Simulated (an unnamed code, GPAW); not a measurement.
**Polarisability and absorbance of two-dimensional CdF2 (model structure)**

Wanted: the polarisability per area and the absorbance of a CdF2 (model structure) sheet. The cell was made here by substitution or stacking, whether or not such a phase is known. The cell is first relaxed with the unnamed code.

Program: GPAW 26.7.0. Level of theory: DFT, PBE, plane-wave PAW (GPAW data sets), scalar-relativistic, RPA, optical limit. Results are calculated unless marked as measured.

### Step 1. The structure

The cell holds 3 atoms: 1 Cd and 2 F. Cell: a = 3.128 Å, b = 3.128 Å, c = 28.211 Å, α = 90.0°, β = 90.0°, γ = 90.0°. All Cl replaced by F in a single layer of CdCl2. Vacuum lies along c. The height across the vacuum is the one that the program set for its solve, not the one typed.

### Step 2. Relaxation

Spectra hang on bond lengths, so the cell is first brought to its minimum.

This step: DFT, PBE, plane-wave PAW, default files, scalar-relativistic, relaxation (unnamed code).

The input, input.yaml:

```yaml
crystal:
  lattice:
    - [3.12810118, 0.0, 0.0]
    - [0.0, 3.12810118, 0.0]
    - [0.0, 0.0, 18.87485745]
  atoms:
    - { symbol: Cd, position: [0.0, 0.0, 0.5] }
    - { symbol: F, position: [0.5, 0.0, 0.44157016] }
    - { symbol: F, position: [0.0, 0.5, 0.55842984] }
  periodic: [true, true, false]
kpoints:
  mp_grid: { grid: [7, 7, 1] }
scf:
  occupations: { method: fermi_dirac, width: 0.05 }
hamiltonian:
  xc: pbe
output:
  forces: true
  stress: true
relax:
  f_tol: 0.02
  max_steps: 50
  cell: {}
```

Started as:

```bash
$ dft run input.yaml --threads 1 --pin off --max-ram 4096MiB --backend cpu --events-out ev --progress --plain --runs-dir out
```

Numbers of over 12 decimals in the logs are rounded to 6 here.

Log:

```text
Warning: crystal.periodic: the lattice vector that does not repeat stood 0.000° off the slab's normal, 18.875 Å along it as the deck builds it. The run solves the slab on a vector along the normal, 28.211 Å long, with every atom where it was (on the deck's vector they left 16.67 Å outside them, and the widest stretch free of ions among them is 1.10 Å). A fractional position that the run reports is one of the run's ce [...]
crystal.periodic: the lattice vector that does not repeat stood 0.000° off the slab's normal, 18.875 Å along it as the deck builds it. The run solves the slab on a vector along the normal, 28.211 Å long, with every atom where it was (on the deck's vector they left 16.67 Å outside them, and the widest stretch free of ions among them is 1.10 Å). A fractional position that the run reports is one of the run's cell, which [...]
Engine: dft, aarch64-unknown-linux-gnu
Pseudopotentials: kind: paw
Pseudopotential: Cd, paw, valence charge 20, recommended cutoff 420 eV (normal), Cd.paw
Pseudopotential: F, paw, valence charge 7, recommended cutoff 420 eV (normal), F.paw
Functional definition: PBE
  parameter kappa = 0.804
  parameter beta = 0.066725
  exchange = pbe_x(kappa = kappa, mu = beta*pi^2/3)
  correlation = pbe_c(beta = beta)
Crystal: 3 atoms, lattice volume = 276.049 Å³
Basis set: ecut = 420 eV, 5439 PW (Γ), exchange–correlation on 48×48×384 points (8 copies of the dense FFT grid, shifted against one another)
Bands: 21, of which v1, the nominal top of the filled ones, is band 17 counted from 1 (16 counted from 0)
Symmetry: 8 space group operations
Space group: P-4m2 (ITA 115), of the structure as read, at distance tolerance 6.5e-5 Å
k-points: 10 of 49
Non-local potential: Cd, projectors of the file, l = 0: 3, l = 1: 2, l = 2: 2, l = 3: 1
Non-local potential: F, projectors of the file, l = 0: 2, l = 1: 2, l = 2: 1
PAW form: soft (Blöchl's): semilocal exchange-correlation on the pseudo side does not see the compensation charge
PAW one-centre angular grid: Cd, 590 points (default); XC on 64 Gauss nodes
PAW one-centre angular grid: F, 110 points (default); XC on 64 Gauss nodes
Initial density: superposition of atomic densities (neutral atoms: chi_scale 0, normalization atom), corrected by the library's trained network
Initial wavefunctions: pseudopotential atomic-orbital guess
Functional: x = pbe(κ = 0.804, μ = 0.219515), c = pbe(β = 0.066725)
SCF iter   1: F=—  HF=-9869.498964 eV  |F-HF|=—  |Δ(HF+E_count)|=         —  Δρ=1.86e-3  dr2=8.80e-3  ethr=1.77e-3  ⟨swp⟩=10.9  Hψ=1454  notcnv=0
preconditioner: auto → none  [insulator: Δε(μ)=3.525 eV  Ē_g=15.502 eV  σ=0.050 eV  W_gap=1.00  n_scr=16 (ndim 8)  ℏωp=11.4 eV  f_vac=0.833  D(μ)=0.00/eV (n_scr^D=0)  ε∞_Penn≈1.5]
SCF iter   2: F=—  HF=-9869.497912 eV  |F-HF|=—  |Δ(HF+E_count)|=   1.05e-3  Δρ=1.20e-3  dr2=2.56e-3  ethr=2.59e-5  ⟨swp⟩=3.3  Hψ=595  notcnv=0
SCF iter   3: F=—  HF=-9869.497369 eV  |F-HF|=—  |Δ(HF+E_count)|=   5.43e-4  Δρ=2.74e-4  dr2=2.10e-4  ethr=7.52e-6  ⟨swp⟩=2.7  Hψ=405  notcnv=0
SCF iter   4: F=—  HF=-9869.497585 eV  |F-HF|=—  |Δ(HF+E_count)|=   2.16e-4  Δρ=9.82e-5  dr2=2.58e-5  ethr=6.18e-7  ⟨swp⟩=2.9  Hψ=431  notcnv=0
SCF iter   5: F=—  HF=-9869.497755 eV  |F-HF|=—  |Δ(HF+E_count)|=   1.70e-4  Δρ=1.92e-5  dr2=9.66e-7  ethr=7.59e-8  ⟨swp⟩=3.6  Hψ=464  notcnv=0
SCF iter   6: F=-9869.497767 eV  HF=-9869.497767 eV  |F-HF|=4.35e-8  |Δ(HF+E_count)|=   1.19e-5  Δρ=5.12e-6  dr2=3.04e-8  ethr=2.94e-10  ⟨swp⟩=8.8  Hψ=1180  notcnv=0
SCF 1 converged in 6 iterations: F = -9869.497767 eV  dr2 = 3.04e-8
  greatest PAW one-centre occupation: 1.001 electrons in one spin orbital (limit 2), on the Cd atom at site 0 (counted from 0), in its partial waves of l = 1
relax step   1: F+E_penalty+E_count = -9869.49776745 eV  Δ(F+E_penalty+E_count) = +0.000e0 eV  max|allowed force component| = 4.525e0 eV/Å  Δτ_max = 0.0000 Å  P = +21.019 N/m  Ω = 276.049 Å³  fix = [c, alpha, beta]  reactions: c +0.000 N/m  (6 SCF iters, dr2 threshold 1.00e-7 eV, accepted)
Crystal: 3 atoms, lattice volume = 303.738 Å³
Basis set: ecut = 420 eV, 6023 PW (Γ), exchange–correlation on 48×48×384 points (8 copies of the dense FFT grid, shifted against one another)
Initial density: handed on by an earlier stage of this run
Initial wavefunctions: those handed on with the density
iter 1 solved again at ethr=5.19e-4 eV; its pass at ethr=3.10e-3 eV (dr2=1.77e-1 eV) is discarded
SCF iter   1: F=—  HF=-9870.961859 eV  |F-HF|=—  |Δ(HF+E_count)|=         —  Δρ=9.79e-3  dr2=1.76e-1  ethr=5.19e-4  ⟨swp⟩=2.0  Hψ=1545  notcnv=0
preconditioner: auto → none  [insulator: Δε(μ)=3.452 eV  Ē_g=14.521 eV  σ=0.050 eV  W_gap=1.00  n_scr=16 (ndim 8)  ℏωp=10.9 eV  f_vac=0.832  D(μ)=0.00/eV (n_scr^D=0)  ε∞_Penn≈1.6]
SCF iter   2: F=—  HF=-9870.905718 eV  |F-HF|=—  |Δ(HF+E_count)|=   5.61e-2  Δρ=3.71e-3  dr2=2.55e-2  ethr=5.17e-4  ⟨swp⟩=3.9  Hψ=474  notcnv=0
SCF iter   3: F=—  HF=-9870.900221 eV  |F-HF|=—  |Δ(HF+E_count)|=   5.50e-3  Δρ=1.62e-3  dr2=3.11e-3  ethr=7.49e-5  ⟨swp⟩=2.8  Hψ=432  notcnv=0
SCF iter   4: F=—  HF=-9870.900089 eV  |F-HF|=—  |Δ(HF+E_count)|=   1.32e-4  Δρ=5.80e-4  dr2=2.62e-4  ethr=9.14e-6  ⟨swp⟩=3.0  Hψ=436  notcnv=0
SCF iter   5: F=—  HF=-9870.900349 eV  |F-HF|=—  |Δ(HF+E_count)|=   2.60e-4  Δρ=2.18e-4  dr2=4.18e-5  ethr=7.69e-7  ⟨swp⟩=2.4  Hψ=365  notcnv=0
SCF iter   6: F=—  HF=-9870.900390 eV  |F-HF|=—  |Δ(HF+E_count)|=   4.14e-5  Δρ=2.47e-5  dr2=8.76e-7  ethr=1.23e-7  ⟨swp⟩=3.2  Hψ=416  notcnv=0
SCF iter   7: F=-9870.900391 eV  HF=-9870.900391 eV  |F-HF|=2.95e-9  |Δ(HF+E_count)|=   1.18e-6  Δρ=3.84e-6  dr2=2.20e-8  ethr=8.82e-10  ⟨swp⟩=6.7  Hψ=950  notcnv=0
SCF 2 converged in 7 iterations: F = -9870.900391 eV  dr2 = 2.20e-8
  greatest PAW one-centre occupation: 1.000 electrons in one spin orbital (limit 2), on the Cd atom at site 0 (counted from 0), in its partial waves of l = 1
relax step   2: F+E_penalty+E_count = -9870.90039110 eV  Δ(F+E_penalty+E_count) = -1.403e0 eV  max|allowed force component| = 1.259e0 eV/Å  Δτ_max = 0.1105 Å  P = +6.967 N/m  Ω = 303.738 Å³  energy of the carried Pulay correction = -1.536e-2 eV  fix = [c, alpha, beta]  reactions: c +0.000 N/m  (7 SCF iters, dr2 threshold 3.00e-7 eV, accepted)
Crystal: 3 atoms, lattice volume = 326.287 Å³
Basis set: ecut = 420 eV, 6411 PW (Γ), exchange–correlation on 48×48×384 points (8 copies of the dense FFT grid, shifted against one another)
iter 1 solved again at ethr=6.85e-5 eV; its pass at ethr=3.10e-3 eV (dr2=2.33e-2 eV) is discarded
[...]
relax step   7: F+E_penalty+E_count = -9871.31084331 eV  Δ(F+E_penalty+E_count) = -1.567e-1 eV  max|allowed force component| = 6.934e-3 eV/Å  Δτ_max = 0.0000 Å  P = +2.337 N/m  Ω = 338.695 Å³  fix = [c, alpha, beta]  reactions: c +0.000 N/m  stress off target by 2.34e0 N/m on what of the cell is left free  SCF on the basis re-selected at this cell (its energy is not comparable with the rows above)  (8 SCF iters)
relax step   8: F+E_penalty+E_count = -9871.38656799 eV  Δ(F+E_penalty+E_count) = -7.572e-2 eV  max|allowed force component| = 2.316e-3 eV/Å  Δτ_max = 0.0676 Å  P = +1.515 N/m  Ω = 359.681 Å³  energy of the carried Pulay correction = -1.338e-2 eV  fix = [c, alpha, beta]  reactions: c +0.000 N/m  (6 SCF iters, dr2 threshold 3.00e-7 eV, accepted)
relax step   9: F+E_penalty+E_count = -9871.41259898 eV  Δ(F+E_penalty+E_count) = -2.603e-2 eV  max|allowed force component| = 6.006e-2 eV/Å  Δτ_max = 0.0976 Å  P = -0.160 N/m  Ω = 391.025 Å³  energy of the carried Pulay correction = -4.546e-2 eV  fix = [c, alpha, beta]  reactions: c -0.000 N/m  (6 SCF iters, dr2 threshold 3.00e-7 eV, accepted)
relax step  10: F+E_penalty+E_count = -9871.41278477 eV  Δ(F+E_penalty+E_count) = -1.858e-4 eV  max|allowed force component| = 1.926e-2 eV/Å  Δτ_max = 0.0089 Å  P = -0.054 N/m  Ω = 391.432 Å³  energy of the carried Pulay correction = -4.588e-2 eV  fix = [c, alpha, beta]  reactions: c -0.000 N/m  (5 SCF iters, dr2 threshold 2.25e-7 eV, accepted)
relax step  11: F+E_penalty+E_count = -9871.41269483 eV  Δ(F+E_penalty+E_count) = +8.994e-5 eV  max|allowed force component| = 2.287e-4 eV/Å  Δτ_max = 0.0040 Å  P = -0.001 N/m  Ω = 391.587 Å³  energy of the carried Pulay correction = -4.604e-2 eV  fix = [c, alpha, beta]  reactions: c -0.000 N/m  (6 SCF iters, dr2 threshold 4.89e-9 eV, accepted)
relax step  12: F+E_penalty+E_count = -9871.48386758 eV  Δ(F+E_penalty+E_count) = -7.117e-2 eV  max|allowed force component| = 7.791e-5 eV/Å  Δτ_max = 0.0000 Å  P = +0.720 N/m  Ω = 391.587 Å³  fix = [c, alpha, beta]  reactions: c +0.000 N/m  stress off target by 7.20e-1 N/m on what of the cell is left free  SCF on the basis re-selected at this cell (its energy is not comparable with the rows above)  (8 SCF iters)
relax step  13: F+E_penalty+E_count = -9871.49211655 eV  Δ(F+E_penalty+E_count) = -8.249e-3 eV  max|allowed force component| = 2.365e-2 eV/Å  Δτ_max = 0.0760 Å  P = +0.023 N/m  Ω = 413.594 Å³  energy of the carried Pulay correction = -1.170e-2 eV  fix = [c, alpha, beta]  reactions: c +0.000 N/m  (6 SCF iters, dr2 threshold 3.00e-7 eV, accepted)
relax step  14: F+E_penalty+E_count = -9871.49012195 eV  Δ(F+E_penalty+E_count) = +1.995e-3 eV  max|allowed force component| = 3.506e-4 eV/Å  Δτ_max = 0.0194 Å  P = +0.002 N/m  Ω = 417.282 Å³  energy of the carried Pulay correction = -1.424e-2 eV  fix = [c, alpha, beta]  reactions: c +0.000 N/m  (6 SCF iters, dr2 threshold 3.50e-8 eV, accepted)
relax step  15: F+E_penalty+E_count = -9871.50660550 eV  Δ(F+E_penalty+E_count) = -1.648e-2 eV  max|allowed force component| = 2.820e-4 eV/Å  Δτ_max = 0.0000 Å  P = +0.097 N/m  Ω = 417.282 Å³  fix = [c, alpha, beta]  reactions: c +0.000 N/m  stress off target by 9.69e-2 N/m on what of the cell is left free  SCF on the basis re-selected at this cell (its energy is not comparable with the rows above)  (7 SCF iters)
relax step  16: F+E_penalty+E_count = -9871.50561153 eV  Δ(F+E_penalty+E_count) = +9.940e-4 eV  max|allowed force component| = 1.364e-3 eV/Å  Δτ_max = 0.0130 Å  P = +0.006 N/m  Ω = 420.750 Å³  energy of the carried Pulay correction = -1.401e-3 eV  fix = [c, alpha, beta]  reactions: c +0.000 N/m  (6 SCF iters, dr2 threshold 1.58e-8 eV, accepted)
iter 1 solved again at ethr=8.43e-7 eV; its pass at ethr=3.10e-3 eV (dr2=2.87e-4 eV) is discarded
SCF iter   1: F=—  HF=-9871.506823 eV  |F-HF|=—  |Δ(HF+E_count)|=         —  Δρ=3.41e-5  dr2=6.72e-7  ethr=8.43e-7  ⟨swp⟩=3.7  Hψ=1912  notcnv=0
eigensolver tolerance schedule: the retry pair's looser diagonalisation over-reported the residual by 425.62 of it (diagonalisation noise at 0.13 of the residual, at the tolerance the schedule requests for it); recorded, not acted on — ethr = c·dr2/N_el stays at c = 1.0e-1
preconditioner: auto → Resta (q_TF=auto, 1.794 Å⁻¹)  ε∞=1.5  [insulator: Δε(μ)=3.823 eV  Ē_g=13.629 eV  σ=0.050 eV  W_gap=1.00  n_scr=44 (ndim 8)  ℏωp=9.2 eV  f_vac=0.850  D(μ)=0.00/eV (n_scr^D=0)  ε∞_Penn≈1.5  vacuum switching on, ρ_ref=1.3e-2 e/Å³]
SCF iter   2: F=—  HF=-9871.506981 eV  |F-HF|=—  |Δ(HF+E_count)|=   1.58e-4  Δρ=1.55e-5  dr2=3.02e-7  ethr=1.98e-9  ⟨swp⟩=3.3  Hψ=501  notcnv=0
SCF iter   3: F=—  HF=-9871.507046 eV  |F-HF|=—  |Δ(HF+E_count)|=   6.49e-5  Δρ=8.54e-6  dr2=4.78e-8  ethr=8.87e-10  ⟨swp⟩=2.1  Hψ=291  notcnv=0
SCF iter   4: F=—  HF=-9871.507085 eV  |F-HF|=—  |Δ(HF+E_count)|=   3.86e-5  Δρ=5.12e-7  dr2=6.32e-10  ethr=1.41e-10  ⟨swp⟩=2.6  Hψ=377  notcnv=0
SCF iter   5: F=—  HF=-9871.507085 eV  |F-HF|=—  |Δ(HF+E_count)|=   2.90e-7  Δρ=1.99e-7  dr2=4.46e-11  ethr=1.86e-12  ⟨swp⟩=3.1  Hψ=370  notcnv=0
SCF iter   6: F=-9871.507085 eV  HF=-9871.507085 eV  |F-HF|=1.27e-10  |Δ(HF+E_count)|=   1.71e-7  Δρ=4.05e-8  dr2=2.77e-12  ethr=1.00e-12  ⟨swp⟩=7.4  Hψ=1099  notcnv=0
SCF 17 converged in 6 iterations: F = -9871.507085 eV  dr2 = 2.77e-12
relax step  17: F+E_penalty+E_count = -9871.50708530 eV  Δ(F+E_penalty+E_count) = -1.474e-3 eV  max|allowed force component| = 1.375e-3 eV/Å  Δτ_max = 0.0000 Å  P = +0.013 N/m  Ω = 420.750 Å³  fix = [c, alpha, beta]  reactions: c +0.000 N/m  stress off target by 1.29e-2 N/m on what of the cell is left free  SCF on the basis re-selected at this cell (its energy is not comparable with the rows above)  (6 SCF iters)
basis re-selected at this cell: Δ(F+E_penalty+E_count) = -1.474e-3 eV, ΔP = +0.007 N/m vs the last step (what re-selecting the basis moved, of the pressure what is left beyond the Pulay correction that the steps carried, after the strain that the cell walked since its last selection, with what the two solves' SCF thresholds leave and, on support functions, any second-order correction that the steps lacked; it is no m [...]
SCF converged after 6 iterations
Free energy (F): -9871.507085 eV
Harris-Foulkes:  -9871.507085 eV  (|F-HF|=1.27e-10)
Internal energy: -9871.507085 eV  (E = F + TS)
E sigma→0 (E₀):  -9871.507085 eV
Fermi energy:    -6.473575 eV
--- Per-component energies (eV) ---
  E_band       = -982.745126
  E_kinetic    = 915.551990
  E_local      = -48699.861578  (includes V_loc(G=0)·N_el)
  E_nonlocal   = 183.463711
  E_hartree    = 23858.795080
  E_xc         = -334.144999
  E_vxc        = -423.104759  (∫ρ·V_xc dr)
  E_paw        = -4486.857631  (= ΣΔE_a)
  E_vpaw       = -676.388815  (= ΣTr[D̂ρ^β])
  E_aug_tail   = 0.004096  (compensation charges beyond the density's cutoff)
  E_ewald      = 18691.542247
  E_smearing   = -0.000000  (= −TS)
  E_closure    = 0.000000  (closes the sum)
  Σ components = -9871.507085   (vs F -9871.507085, Δ=0.00e0)
--- Forces (eV/Å), atoms counted from 1 ---
  atom   1  Cd     0.00000000     0.00000000     0.00000000
  atom   2  F      0.00000000     0.00000000     0.00137534
  atom   3  F      0.00000000     0.00000000    -0.00137534
  max |Σ_I F_I| component: 8.08e-28 eV/Å
--- 2D stress c σ (N/m, compression-positive) ---
        0.012871       0.000000      -0.000000
        0.000000       0.012871       0.000000
       -0.000000       0.000000       0.000000
  P = ½ c Tr σ = 0.0129 N/m
--- Relaxed structure (13 steps of the walk, 13 accepted, 4 SCFs on fresh bases) ---
  F+E_penalty+E_count = -9871.50708530 eV   max|allowed force component| = 1.375e-3 eV/Å   (the final SCF, on the basis selected at the relaxed cell)
  cell:  # Å, volume = 420.7499 Å³
    - [3.861887, 0, 0]
    - [0, 3.861887, 0.0]
    - [0, 0.0, 28.211420]
  atoms:
    - { symbol: Cd, position: [0, 0, 0.334525] }
    - { symbol: F, position: [0.500000, 0, 0.301332] }
    - { symbol: F, position: [0, 0.500000, 0.367718] }
```

It took 75 s on 1 thread of Arm Neoverse V2, shared host; peak memory 0.47 GiB.

With the open boundary the program solves in a cell lengthened to 28.2 Å along the normal; volumes below are of that cell.

Relaxation path:

```
step  energy less that of the first step (eV)  largest force component (eV/Å)  volume (Å³)
   1                                   0.0000                          4.5251       276.05
   2                                  -1.4026                          1.2588       303.74
   3                                  -1.6333                          0.3303       326.29
   4                                  -1.6527                          0.0777       342.06
   5                                  -1.6558                          0.0499       339.14
   6                                  -1.6564                          0.0001       338.69
  7*                                  -1.8131                          0.0069       338.69
   8                                  -1.8888                          0.0023       359.68
   9                                  -1.9148                          0.0601       391.03
  10                                  -1.9150                          0.0193       391.43
  11                                  -1.9149                          0.0002       391.59
 12*                                  -1.9861                          0.0001       391.59
  13                                  -1.9943                          0.0237       413.59
  14                                  -1.9924                          0.0004       417.28
 15*                                  -2.0088                          0.0003       417.28
  16                                  -2.0078                          0.0014       420.75
 17*                                  -2.0093                          0.0014       420.75
```

Relaxation steps marked * repeat the geometry before them on a plane-wave basis chosen anew for their cell, so energy and pressure can jump there.

The run keeps the 8 symmetry operations that it works with, so distortions that break them were not tested.

| cell as run | before | after | change |
| --- | --- | --- | --- |
| a (Å) | 3.128 | 3.862 | +23.5 % |
| b (Å) | 3.128 | 3.862 | +23.5 % |

The atoms that moved most (Å, along periodic axes as changes of fractional coordinates times the final cell, across vacuum about the mean position):

| atom | dx | dy | dz | length |
| --- | --- | --- | --- | --- |
| F3 | 0.000 | 0.000 | -0.166 | 0.166 |
| F2 | 0.000 | 0.000 | 0.166 | 0.166 |

The relaxed structure:

```
Cd F
1.0
     3.86189    0.00000    0.00000
     0.00000    3.86189    0.00000
     0.00000    0.00000   28.21142
Cd F
1 2
Cartesian
  0.0000 0.0000 9.4374
  1.9309 0.0000 8.5010
  0.0000 1.9309 10.3738
```

The relaxation ends with a largest force component of 0.0014 eV/Å.

(Part 1 of 2 ends here.)

[Machine, clock and banner lines and Python warnings are left out of the logs.]

[Logs are printed without paths, hosts, clocks, repeated set-up lines and the standing remarks that a program may print on its own settings, such as how far it seeks lower states.]

[Hosts, paths, dates, database ids (printed as entryN), source tags and the programs' standing remarks are cut or masked in the printed files.]
